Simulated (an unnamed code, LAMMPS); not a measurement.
**What do other settings change for amorphous Hg33S25Se8 (66 atoms)?**

Density of this cell: 7.67 g/cm³. The cell holds 66 atoms: 33 Hg, 25 S and 8 Se. Its edges and angles: a = 12.034 Å, b = 12.034 Å, c = 12.034 Å, α = 90.0°, β = 90.0°, γ = 90.0°. 66 atoms (33 Hg, 25 S, 8 Se) placed at random at 7.67 g/cm³, melted at 2500 K for 10 ps at fixed volume with the Stillinger-Weber II-VI potential (Zhou et al., Phys. Rev. B 88, 085309 (2013)). Quenched from 2500 K to 500 K at 100 K/ps and fixed volume, held 5 ps, then minimised at fixed cell.

Geometry: as built.

Reference run: Kohn-Sham DFT, PBE, PAW (set soft_2, large core), plane waves (unnamed code), cutoff 420 eV, Γ point, gaussian smearing of 0.025 eV.

| Property | Result |
| --- | --- |
| r.m.s. force component | 0.3907 eV/Å |
| pressure | 1.129 GPa |
| spacing of highest filled and lowest empty level | 0.0164 eV |
| SCF cycles | 18 |
| time | 90 s on 4 threads of Arm Neoverse N1, shared host |

**Question.** The same geometry is run again with each of these changes. How far do the results move, and how long does each run take?
- r2SCAN+rVV10 (small core, 500 eV)
- own harder PAW set (690 eV)
- functional revPBE
- support functions medium
- cutoff 600 eV
- functional LDA (small core)

Differences are against the plane-wave reference (Kohn-Sham DFT, PBE, PAW (set soft_2, large core), plane waves), whose r.m.s. force component is 0.391 eV/Å. Energies are set beside the reference only for runs with its functional, potentials and electron count. The program adds a Pulay correction for the finite basis to its stress, so pressure follows the cutoff otherwise than in a code without one. Times are for 4 threads of Arm Neoverse N1, shared host. The reference's time includes ELF and grids, which some other runs skip.

```tsv
run	Δ force, r.m.s. (meV/Å)	share of r.m.s. force (%)	Δ energy (meV/atom)	Δ pressure (GPa)	cycles	time	host memory (GiB)
reference	-	-	-	-	18	90 s	2.1
r2SCAN+rVV10 (small core, 500 eV)	92.4	23.7	-	-2.59	16	8.6 min	6.3
own harder PAW set (690 eV)	1.69	0.432	-	0.0344	19	4 min	5.5
functional revPBE	18.8	4.82	-	1.51	18	89 s	2.1
support functions medium	1.01	0.259	-1.42	0.0137	16	5.9 min	3.1
cutoff 600 eV	0.299	0.0765	-1.02	-0.0041	18	2 min	3.2
functional LDA (small core)	85.6	21.9	-	-5.04	19	1.7 min	2.6
```

Among the changes of functional, dispersion, potentials or spin set against this reference that can be judged, functional revPBE moves the forces most, by 19 meV/Å r.m.s. (4.8 %). Left aside, for changing more than the model or being in doubt: r2SCAN+rVV10 (small core, 500 eV) (92 meV/Å) and functional LDA (small core) (86 meV/Å). Among numerical settings the force difference runs from 0.30 meV/Å (cutoff 600 eV) to 1.0 meV/Å (support functions medium). At 66 atoms the run with support functions medium takes roughly 3.9 times the time of plane waves (whose run also made extra analyses, so the like-for-like ratio is larger), in 16 SCF cycles against 18. Differences between support functions and plane waves include what basis error the plane-wave run still has. 

[Logs are printed without paths, hosts, clocks, repeated set-up lines and the standing remarks that a program may print on its own settings, such as how far it seeks lower states.]

[Hosts, paths, dates, database ids (printed as entryN), source tags and the programs' standing remarks are cut or masked in the printed files.]
